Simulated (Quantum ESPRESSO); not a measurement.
# Core-hole calculation of the O K edge in LiCuO2 (Pnnm)

What does one-electron theory with a core hole give for the O K edge of LiCuO2 (Pnnm)?

Program: Quantum ESPRESSO 7.5. Level of theory: X-ray absorption near-edge structure, plane-wave PAW PBEsol+U, one-electron final states by a Lanczos continued fraction. Results are calculated unless marked as measured.

**1. The starting structure**

The structure is orthorhombic, space group Pnnm (No. 58). The conventional cell has a = 5.149 Å, b = 5.338 Å, c = 2.756 Å, α = 90.00°, β = 90.00°, γ = 90.00°. Nearest to Cu lie 4 O at 1.87 Å. Nearest to O lie 2 Cu at 1.87 Å and 3 Li at 2.15 to 2.22 Å. Li has 6 O at 2.15 to 2.22 Å nearest. Farther neighbours and most contacts between anions are not listed.

**2. Ground state of the crystal**

A plain self-consistent run shows whether there is a gap and which moments survive; both decide the set-up of the core-hole run.

The PAW data sets are made with ld1.x, with reconstruction data.

Contents of scf.in:

```
&control
   calculation='scf', prefix='x', pseudo_dir='../pp', outdir='tmp', tprnfor=.true.
/
&system
   ibrav=0, nat=8, ntyp=5, nbnd=32
   ecutwfc=50, ecutrho=360
   occupations='smearing', smearing='mv', degauss=0.015
   nspin=2
   starting_magnetization(1)=0.10
   starting_magnetization(2)=-0.10
/
&electrons
   conv_thr=8.0e-08, electron_maxstep=120
   mixing_beta=0.3, mixing_mode='local-TF'
/
ATOMIC_SPECIES
Cu 1.0 Cu.pbesol-dn-kjpaw.UPF
Cu2 1.0 Cu.pbesol-dn-kjpaw.UPF
O3 1.0 O.pbesol-n-kjpaw.UPF
O 1.0 O.pbesol-n-kjpaw.UPF
Li 1.0 Li.pbesol-sl-kjpaw.UPF
CELL_PARAMETERS angstrom
  5.14939400 0.00000000 0.00000000
  0.00000000 5.33807800 0.00000000
  0.00000000 0.00000000 2.75618100
ATOMIC_POSITIONS crystal
Cu   0.50000000 0.50000000 0.00000000
Cu2  0.00000000 0.00000000 0.50000000
O3   0.30360100 0.35641500 0.50000000
O    0.80360100 0.14358500 0.00000000
O    0.69639900 0.64358500 0.50000000
O    0.19639900 0.85641500 0.00000000
Li   0.50000000 0.00000000 0.50000000
Li   0.00000000 0.50000000 0.00000000
K_POINTS automatic
5 5 10 0 0 0
HUBBARD (ortho-atomic)
U Cu-3d 5
U Cu2-3d 5
```

On the command line:

```console
OMP_NUM_THREADS=1 mpirun --oversubscribe --bind-to none -np 4 pw.x -nk 4 -in scf.in > scf.out
```

What it wrote:

```text
     [... banner and references ...]
using ibrav=0 with symmetry is DISCOURAGED, use correct ibrav instead

     G-vector sticks info
     --------------------

     Using Slab Decomposition

     bravais-lattice index     =            0
     lattice parameter (alat)  =       9.7309  a.u.
     unit-cell volume          =     511.2642 (a.u.)^3
     number of atoms/cell      =            8
     number of atomic types    =            5
     number of electrons       =        52.00
     number of Kohn-Sham states=           32
     kinetic-energy cutoff     =      50.0000  Ry
     charge density cutoff     =     360.0000  Ry
     scf convergence threshold =      8.0E-08
     mixing beta               =       0.3000
     number of iterations used =            8  local-TF  mixing
     Exchange-correlation= SLA  PW   PSX  PSC
                           (   1   4  10   8   0   0   0)
     Hubbard projectors: ortho-atomic
     Hubbard parameters of DFT+U (Dudarev formulation) in eV:
     U(Cu-3d) =  5.0000
     U(Cu2-3d) =  5.0000

     Internal variables: lda_plus_u =T, lda_plus_u_kind = 0

     Internal variables: orbital_resolved =F, hub_pot_fix =F, apply_U = F

     celldm(1)=   9.730944  celldm(2)=   0.000000  celldm(3)=   0.000000
     celldm(4)=   0.000000  celldm(5)=   0.000000  celldm(6)=   0.000000

     crystal axes: (cart. coord. in units of alat)
               a(1) = (   1.000000   0.000000   0.000000 )
               a(2) = (   0.000000   1.036642   0.000000 )
               a(3) = (   0.000000   0.000000   0.535244 )

     reciprocal axes: (cart. coord. in units 2 pi/alat)
               b(1) = (  1.000000  0.000000  0.000000 )
               b(2) = (  0.000000  0.964653  0.000000 )
               b(3) = (  0.000000  0.000000  1.868308 )

     PseudoPot. #1 for Cu:     Pseudo is Projector augmented-wave + core cor, Zval = 11.0

     PseudoPot. #2 for Cu:     Pseudo is Projector augmented-wave + core cor, Zval = 11.0

     ../pp/O.pbesol-n-kjpaw.UPF
     Pseudo is Projector augmented-wave + core cor, Zval =  6.0
     Shape of augmentation charge: PSQ
     Using radial grid of 1095 points,  4 beta functions with:
                l(1) =   0
                l(2) =   0
                l(3) =   1
                l(4) =   1
     Q(r) pseudized with 0 coefficients

     ../pp/O.pbesol-n-kjpaw.UPF
     Pseudo is Projector augmented-wave + core cor, Zval =  6.0
     Shape of augmentation charge: PSQ
     Using radial grid of 1095 points,  4 beta functions with:
                l(1) =   0
                l(2) =   0
                l(3) =   1
                l(4) =   1
     Q(r) pseudized with 0 coefficients

     PseudoPot. #5 for Li:     Pseudo is Projector augmented-wave, Zval =  3.0

     atomic species   valence    mass     pseudopotential
     Cu               11.00     1.00000     Cu( 1.00)
     Cu2              11.00     1.00000     Cu( 1.00)
     O3                6.00     1.00000     O ( 1.00)
     O                 6.00     1.00000     O ( 1.00)
     Li                3.00     1.00000     Li( 1.00)

     Starting magnetic structure
     atomic species   magnetization
     Cu              0.100
     Cu2            -0.100
     O3              0.000
     O               0.000
     Li              0.000

      2 Sym. Ops. (no inversion) found

   Cartesian axes

     site n.     atom                  positions (alat units)
         1        Cu     tau(   1) = (   0.5000000   0.5183210   0.0000000  )
         2        Cu2    tau(   2) = (   0.0000000   0.0000000   0.2676219  )
         3        O3     tau(   3) = (   0.3036010   0.3694748   0.2676219  )
         4        O      tau(   4) = (   0.8036010   0.1488462   0.0000000  )
         5        O      tau(   5) = (   0.6963990   0.6671672   0.2676219  )
         6        O      tau(   6) = (   0.1963990   0.8877957   0.0000000  )
[...]
total energy              =    -615.19832739 Ry
[...]
iteration # 16     ecut=    50.00 Ry     beta= 0.30
     Davidson diagonalization with overlap
     ethr =  2.49E-09,  avg # of iterations =  1.3

     total energy              =    -615.19832648 Ry
     estimated scf accuracy    <       0.00000042 Ry

     total magnetization       =    -0.00 Bohr mag/cell
     absolute magnetization    =     0.00 Bohr mag/cell

     iteration # 17     ecut=    50.00 Ry     beta= 0.30
     Davidson diagonalization with overlap
     ethr =  8.04E-10,  avg # of iterations =  4.8

     total energy              =    -615.19832596 Ry
     estimated scf accuracy    <       0.00000024 Ry

     total magnetization       =    -0.00 Bohr mag/cell
     absolute magnetization    =     0.00 Bohr mag/cell

     iteration # 18     ecut=    50.00 Ry     beta= 0.30
     Davidson diagonalization with overlap
     ethr =  4.68E-10,  avg # of iterations =  1.9

     Magnetic moment per site  (integrated on atomic sphere of radius R)
     atom   1 (R=0.150)  charge=  8.3282  magn=  0.0002
     atom   2 (R=0.150)  charge=  8.3282  magn= -0.0002
     atom   3 (R=0.150)  charge=  5.0858  magn= -0.0001
     atom   4 (R=0.150)  charge=  5.0858  magn=  0.0001
     atom   5 (R=0.150)  charge=  5.0858  magn= -0.0001
     atom   6 (R=0.150)  charge=  5.0858  magn=  0.0001
     atom   7 (R=0.173)  charge=  2.1772  magn= -0.0000
     atom   8 (R=0.173)  charge=  2.1772  magn=  0.0000

     End of self-consistent calculation

     =================== HUBBARD OCCUPATIONS ===================
     ------------------------ ATOM    1 ------------------------
     Tr[ns(  1)] (up, down, total) =   4.62190  4.62175  9.24365
     Atomic magnetic moment for atom   1 =   0.00015
[...]
SPIN  2
     eigenvalues:
[...]
eigenvectors (columns):
[...]
occupation matrix ns (before diag.):
[...]
------------------------ ATOM    2 ------------------------
     Tr[ns(  2)] (up, down, total) =   4.62174  4.62190  9.24365
     Atomic magnetic moment for atom   2 =  -0.00016
     SPIN  1
     eigenvalues:
[...]
eigenvectors (columns):
[...]
occupation matrix ns (before diag.):
[...]
SPIN  2
     eigenvalues:
[...]
eigenvectors (columns):
[...]
occupation matrix ns (before diag.):
[...]
-0.000  0.164  0.877 -0.000  0.000
      -0.003 -0.000 -0.000  0.997  0.005
       0.012 -0.000  0.000  0.005  0.981

     Number of occupied Hubbard levels =   18.4873

     Number of k-points >= 100: set verbosity='high' to print the bands.

     the Fermi energy is     6.2040 ev

     WARNING: integrated charge=    52.00051006, expected=    52.00000000

!    total energy              =    -615.19832638 Ry
     total all-electron energy =     -7244.405643 Ry
     estimated scf accuracy    <       0.00000002 Ry
     smearing contrib. (-TS)   =       0.00000645 Ry
     internal energy E=F+TS    =    -615.19833283 Ry

     The total energy is F=E-TS. E is the sum of the following terms:
     one-electron contribution =    -151.83696814 Ry
     hartree contribution      =     120.63885540 Ry
     xc contribution           =    -124.40481858 Ry
     ewald contribution        =    -248.01500526 Ry
     Hubbard energy            =       0.19051858 Ry
     one-center paw contrib.   =    -211.77091482 Ry

     total magnetization       =    -0.00 Bohr mag/cell
     absolute magnetization    =     0.00 Bohr mag/cell

     convergence has been achieved in  18 iterations

     Forces acting on atoms (cartesian axes, Ry/au):

     atom    1 type  1   force =     0.00000479    0.00000182    0.00000000
     atom    2 type  2   force =    -0.00000200   -0.00000155    0.00000000
     atom    3 type  3   force =     0.00716939    0.00523572    0.00000000
     atom    4 type  4   force =     0.00716533   -0.00523056    0.00000000
     atom    5 type  4   force =    -0.00716885   -0.00523446    0.00000000
     atom    6 type  4   force =    -0.00716729    0.00523078    0.00000000
     atom    7 type  5   force =    -0.00000051   -0.00000105    0.00000000
     atom    8 type  5   force =    -0.00000085   -0.00000069    0.00000000

     Total force =     0.017749     Total SCF correction =     0.000044

     XML data file, charge density, pseudopotentials, collected wavefunctions

=------------------------------------------------------------------------------=
   JOB DONE.
=------------------------------------------------------------------------------=
```

Wall time 2.6 min (4 MPI ranks of Arm Neoverse V1, shared host); peak memory 0.24 GiB; 10 min of CPU time.

Absorbing atoms carry a label of their own (element plus a letter or digit), as the spectrum program needs them as separate species.

The mesh shows a gap of 0.85 eV, so the hole is first treated in a charged cell, without the excited electron.

**3. Spectrum without a core hole, O atom 3**

Without a hole the spectrum is the empty density of states of the right symmetry on the absorber, weighted by matrix elements. It needs only the small cell and serves as the baseline.

The absorber has 2 Cu at 1.87 Å (bent, 95°, site symmetry m).

Contents of xspectra.in:

```
&input_xspectra
   calculation='xanes_dipole', edge='K'
   prefix='x', outdir='tmp', xiabs=3, xe0=6.1241
   xonly_plot=.false., x_save_file='xanes.sav'
   xniter=3000, xcheck_conv=20, xerror=0.005
   xcoordcrys=.false., xepsilon(1)=1, xepsilon(2)=0, xepsilon(3)=0
/
&plot
   xnepoint=413, xemin=-10, xemax=45, terminator=.true., cut_occ_states=.true.
   xgamma=0.4
/
&pseudos
   filecore='../O.wfc'
/
&cut_occ
   cut_desmooth=0.1, cut_stepl=0.05, cut_stepu=0.05, cut_ierror=1e-5
/
5 4 8 0 0 0
```

On the command line:

```console
OMP_NUM_THREADS=1 mpirun --oversubscribe --bind-to none -np 4 xspectra.x -nk 4 -in xspectra.in > xspectra.out
```

What it wrote:

```text
     [... banner and references ...]
Reading input_file

     calculation: xanes_dipole

     xepsilon  [cartesian coordinates]:   1.000000   0.000000   0.000000

     xonly_plot: FALSE
        => complete calculation: Lanczos + spectrum plot

     filecore (core-wavefunction file): ../O.wfc

     main plot parameters:
        cut_occ_states: TRUE
        gamma_mode:  constant
        -> using xgamma [eV]:  0.40
        xemin [eV]: -10.00
        xemax [eV]:  45.00
        xnepoint:  413
        xe0 [eV]:   6.124100 (energy zero read in input file)

[...]
Results of STEP 1 successfully written in x_save_file
     x_save_file name:
     ->  xanes.sav
     x_save_file version:  2

     ... End STEP 1 ...

     ... Begin STEP 2 ...

     The spectrum is calculated using the following parameters:
        xe0 [eV]:    6.1241
        the occupied states are elimintate from the spectrum
        xemin [eV]: -10.00
        xemax [eV]:  45.00
        xnepoint:  413
        constant broadening parameter [eV]:    0.400
        Core level energy [eV]:  -543.1
         (from electron binding energy of neutral atoms in X-ray data booklet)

     Cross-section successfully written in xanes.dat

     ... End STEP 2 ...

                                END JOB XSpectra
```

Wall time 3.8 min (4 MPI ranks); peak memory 0.13 GiB; 15 min of CPU time.

The O K spectrum, O atom 3, no core hole (energy from the lowest empty level; intensity scaled to a mean of 1 over the first 20 eV; the points at xe0, where the cut of filled states can leave a spike, are interpolated; polarised curves are means over the symmetry-equivalent atoms):

| E (eV) | isotropic | ε ∥ x | ε ∥ y | ε ∥ z |
| --- | --- | --- | --- | --- |
| -2.0 | 0.13 | 0.14 | 0.10 | 0.16 |
| -1.5 | 0.20 | 0.21 | 0.16 | 0.24 |
| -1.0 | 0.37 | 0.40 | 0.29 | 0.42 |
| -0.5 | 1.12 | 1.28 | 0.94 | 1.16 |
| 0.0 | 2.47 | 2.83 | 2.08 | 2.51 |
| 0.5 | 3.02 | 2.74 | 2.05 | 4.27 |
| 1.0 | 1.52 | 0.96 | 0.73 | 2.86 |
| 1.5 | 0.58 | 0.41 | 0.31 | 1.02 |
| 2.0 | 0.29 | 0.23 | 0.18 | 0.46 |
| 2.5 | 0.19 | 0.16 | 0.13 | 0.28 |
| 3.0 | 0.14 | 0.13 | 0.11 | 0.19 |
| 3.5 | 0.12 | 0.12 | 0.10 | 0.16 |
| 4.0 | 0.12 | 0.12 | 0.10 | 0.14 |
| 4.5 | 0.14 | 0.14 | 0.13 | 0.15 |
| 5.0 | 0.19 | 0.19 | 0.18 | 0.20 |
| 5.5 | 0.27 | 0.28 | 0.26 | 0.28 |
| 6.0 | 0.40 | 0.42 | 0.39 | 0.40 |
| 6.5 | 0.63 | 0.65 | 0.63 | 0.61 |
| 7.0 | 0.86 | 0.95 | 0.81 | 0.81 |
| 7.5 | 1.00 | 1.17 | 0.96 | 0.88 |
| 8.0 | 1.19 | 1.38 | 1.24 | 0.94 |
| 8.5 | 1.36 | 1.75 | 1.27 | 1.05 |
| 9.0 | 1.46 | 1.84 | 1.33 | 1.21 |
| 9.5 | 1.64 | 2.09 | 1.46 | 1.37 |
| 10.0 | 2.03 | 2.43 | 2.22 | 1.43 |
| 10.5 | 2.45 | 2.08 | 3.68 | 1.59 |
| 11.0 | 1.96 | 1.51 | 2.68 | 1.68 |
| 11.5 | 2.02 | 1.69 | 1.73 | 2.64 |
| 12.0 | 1.92 | 1.54 | 1.41 | 2.81 |
| 12.5 | 1.58 | 1.27 | 1.18 | 2.28 |
| 13.0 | 1.33 | 1.15 | 0.88 | 1.97 |
| 13.5 | 1.03 | 1.04 | 0.64 | 1.41 |
| 14.0 | 0.80 | 0.82 | 0.55 | 1.04 |
| 14.5 | 0.68 | 0.67 | 0.50 | 0.87 |
| 15.0 | 0.75 | 0.70 | 0.61 | 0.94 |
| 15.5 | 0.78 | 0.65 | 0.75 | 0.94 |
| 16.0 | 0.83 | 0.60 | 0.98 | 0.92 |
| 16.5 | 0.99 | 0.65 | 1.31 | 1.01 |
| 17.0 | 1.02 | 0.72 | 1.33 | 1.02 |
| 17.5 | 0.77 | 0.69 | 0.88 | 0.73 |
| 18.0 | 0.50 | 0.55 | 0.48 | 0.47 |
| 18.5 | 0.47 | 0.59 | 0.35 | 0.49 |
| 19.0 | 0.62 | 0.78 | 0.36 | 0.72 |
| 19.5 | 0.70 | 0.82 | 0.33 | 0.96 |
| 20.0 | 0.68 | 0.84 | 0.31 | 0.88 |
| 20.5 | 0.61 | 0.76 | 0.31 | 0.75 |
| 21.0 | 0.51 | 0.65 | 0.31 | 0.56 |
| 21.5 | 0.41 | 0.49 | 0.35 | 0.40 |
| 22.0 | 0.38 | 0.41 | 0.37 | 0.36 |
| 22.5 | 0.41 | 0.43 | 0.39 | 0.41 |
| 23.0 | 0.53 | 0.61 | 0.47 | 0.52 |
| 23.5 | 0.67 | 0.78 | 0.56 | 0.66 |
| 24.0 | 0.70 | 0.80 | 0.58 | 0.72 |
| 24.5 | 0.65 | 0.68 | 0.60 | 0.67 |
| 25.0 | 0.62 | 0.67 | 0.56 | 0.63 |
| 25.5 | 0.62 | 0.68 | 0.60 | 0.57 |
| 26.0 | 0.60 | 0.65 | 0.59 | 0.55 |
| 26.5 | 0.55 | 0.64 | 0.57 | 0.43 |
| 27.0 | 0.56 | 0.69 | 0.60 | 0.40 |
| 27.5 | 0.58 | 0.73 | 0.61 | 0.41 |
| 28.0 | 0.57 | 0.65 | 0.64 | 0.40 |
| 28.5 | 0.68 | 0.66 | 0.94 | 0.43 |
| 29.0 | 0.81 | 0.76 | 1.21 | 0.46 |
| 29.5 | 0.76 | 0.75 | 1.06 | 0.47 |
| 30.0 | 0.74 | 0.71 | 1.03 | 0.49 |
| 30.5 | 0.71 | 0.74 | 0.91 | 0.47 |
| 31.0 | 0.70 | 0.76 | 0.89 | 0.46 |
| 31.5 | 0.75 | 0.79 | 0.96 | 0.50 |
| 32.0 | 0.69 | 0.69 | 0.84 | 0.53 |

Main maxima below 24 eV (height): 0.4 eV (3.25), 10.4 eV (2.45), 11.6 eV (2.05), 16.8 eV (1.05), 19.5 eV (0.70) and 23.9 eV (0.71). A K edge sees empty p states; the first features are O p mixed into the empty d states of the Cu neighbours, and the broad ones above probably into the cations' higher empty bands.

**4. Another broadening**

The final state's lifetime shortens with energy, so measured features broaden above the edge; the saved Lanczos coefficients are redrawn with a width that grows.

Contents of xspectra_plot.in:

```
&input_xspectra
   calculation='xanes_dipole', edge='K'
   prefix='x', outdir='tmp', xiabs=3, xe0=6.1241
   xonly_plot=.true., x_save_file='xanes.sav'
   xniter=3000, xcheck_conv=20, xerror=0.005
   xcoordcrys=.false., xepsilon(1)=1, xepsilon(2)=0, xepsilon(3)=0
/
&plot
   xnepoint=413, xemin=-10, xemax=45, terminator=.true., cut_occ_states=.true.
   gamma_mode='variable', gamma_energy(1)=4, gamma_energy(2)=25, gamma_value(1)=0.3, gamma_value(2)=2.5
/
&pseudos
   filecore='../O.wfc'
/
&cut_occ
   cut_desmooth=0.1, cut_stepl=0.05, cut_stepu=0.05, cut_ierror=1e-5
/
5 4 8 0 0 0
```

On the command line:

```console
OMP_NUM_THREADS=1 xspectra.x -in xspectra_plot.in > xspectra_plot.out
```

What it wrote:

```text
     [... banner and references ...]
Reading input_file
     -------------------------------------------------------------------------

     calculation: xanes_dipole

     xonly_plot: TRUE
        => only the spectrum plot

     main plot parameters:
        cut_occ_states: TRUE
        gamma_mode:  variable
        -> first, constant up to point ( 4.00, 0.30) [eV]
        -> then, linear up to point (25.00, 2.50) [eV]
        -> finally, constant up to xemax
        xemin [eV]: -10.00
        xemax [eV]:  45.00
        xnepoint:  413
[...]
xemin [eV]: -10.00
        xemax [eV]:  45.00
        xnepoint:  413
        energy-dependent broadening parameter:
         -> first, constant up to point ( 4.00, 0.30) [eV]
         -> then, linear up to point (25.00, 2.50) [eV]
         -> finally, constant up to xemax
        Core level energy [eV]:  -543.1
         (from electron binding energy of neutral atoms in X-ray data booklet)

     Cross-section successfully written in xanes.dat

     -------------------------------------------------------------------------
                                END JOB XSpectra
     -------------------------------------------------------------------------
[key lines of the parts left out:]
Fermi level [eV]:   6.5485
```

Wall time 12 s (1 MPI rank); peak memory 0.05 GiB.

With a Lorentzian half width 0.3 eV up to 4 eV, rising linearly to 2.5 eV at 25 eV (counted from xe0, 0.4 eV below the zero used here), the maxima are 0.4 eV (4.00) and 10.5 eV (1.88).

**5. Supercell without a hole, the energy reference**

The photon energy needs a difference of total energies, so the cell and mesh of the coming hole run are first run without a hole.

Contents of scf.in:

```
&control
   calculation='scf', prefix='x', pseudo_dir='../pp', outdir='tmp', tprnfor=.true.
/
&system
   ibrav=0, nat=16, ntyp=4, nbnd=64
   ecutwfc=50, ecutrho=360
   occupations='smearing', smearing='gaussian', degauss=0.003
   nspin=2
   starting_magnetization(1)=0.10
   starting_magnetization(2)=-0.10
/
&electrons
   conv_thr=1.6e-07, electron_maxstep=120
   mixing_beta=0.3, mixing_mode='local-TF'
/
ATOMIC_SPECIES
Cu 1.0 Cu.pbesol-dn-kjpaw.UPF
Cu2 1.0 Cu.pbesol-dn-kjpaw.UPF
O 1.0 O.pbesol-n-kjpaw.UPF
Li 1.0 Li.pbesol-sl-kjpaw.UPF
CELL_PARAMETERS angstrom
  0.00000000 0.00000000 5.51236200
  5.14939400 0.00000000 2.75618100
  0.00000000 5.33807800 2.75618100
ATOMIC_POSITIONS crystal
Cu   0.50000000 0.50000000 0.50000000
Cu   0.00000000 0.50000000 0.50000000
Cu2  0.25000000 0.00000000 0.00000000
Cu2  0.75000000 0.00000000 0.00000000
O    0.91999200 0.30360100 0.35641500
O    0.41999200 0.30360100 0.35641500
O    0.52640700 0.80360100 0.14358500
O    0.02640700 0.80360100 0.14358500
O    0.58000800 0.69639900 0.64358500
O    0.08000800 0.69639900 0.64358500
O    0.47359300 0.19639900 0.85641500
O    0.97359300 0.19639900 0.85641500
Li   0.00000000 0.50000000 0.00000000
Li   0.50000000 0.50000000 0.00000000
Li   0.75000000 0.00000000 0.50000000
Li   0.25000000 0.00000000 0.50000000
K_POINTS automatic
4 4 4 0 0 0
HUBBARD (ortho-atomic)
U Cu-3d 5
U Cu2-3d 5
```

On the command line:

```console
OMP_NUM_THREADS=1 mpirun --oversubscribe --bind-to none -np 4 pw.x -nk 4 -in scf.in > scf.out
```

What it wrote:

```text
     [... banner and references ...]
[banner, memory and clock lines left out]
Found identity + ( -0.5000  0.0000  0.0000) symmetry
     This is a supercell, fractional translations are disabled
     using ibrav=0 with symmetry is DISCOURAGED, use correct ibrav instead

     G-vector sticks info

     bravais-lattice index     =            0
     lattice parameter (alat)  =      10.4169  a.u.
[...]
atom    2 type  1   force =     0.00000000    0.00000000    0.00000000
     atom    3 type  2   force =    -0.00000000    0.00000000   -0.00000022
[...]
atom   15 type  4   force =    -0.00000003    0.00000012    0.00000000
     atom   16 type  4   force =     0.00000003   -0.00000012    0.00000000

     Total force =     0.025182     Total SCF correction =     0.000190

     XML data file, charge density, pseudopotentials, collected wavefunctions
[key lines of the parts left out:]
!    total energy              =   -1230.39726059 Ry
total magnetization       =     0.00 Bohr mag/cell
the Fermi energy is     5.9282 ev
convergence has been achieved in  18 iterations
```

Run time: 5.3 min. Hardware: 4 MPI ranks; peak memory 0.39 GiB; 21 min of CPU time.

Reference energy: -197130.328 eV with the cores included.

(Continued in part 2 of 4.)

[Banner, clock and machine lines of the logs are left out without a mark of their own.]

[Logs are printed without paths, hosts, clocks, repeated set-up lines and the standing remarks that a program may print on its own settings, such as how far it seeks lower states.]

[Hosts, paths, dates, database ids (printed as entryN), source tags and the programs' standing remarks are cut or masked in the printed files.]

[Lists of maxima count a maximum above −3 eV only where it reaches 4 % of the highest in the window and stands out from its surroundings by 2 % of it (1.5 % where it reaches 55 %); shoulders and weaker maxima are passed over, and of the rest the first, up to two pre-edge ones and the few strongest are named.]
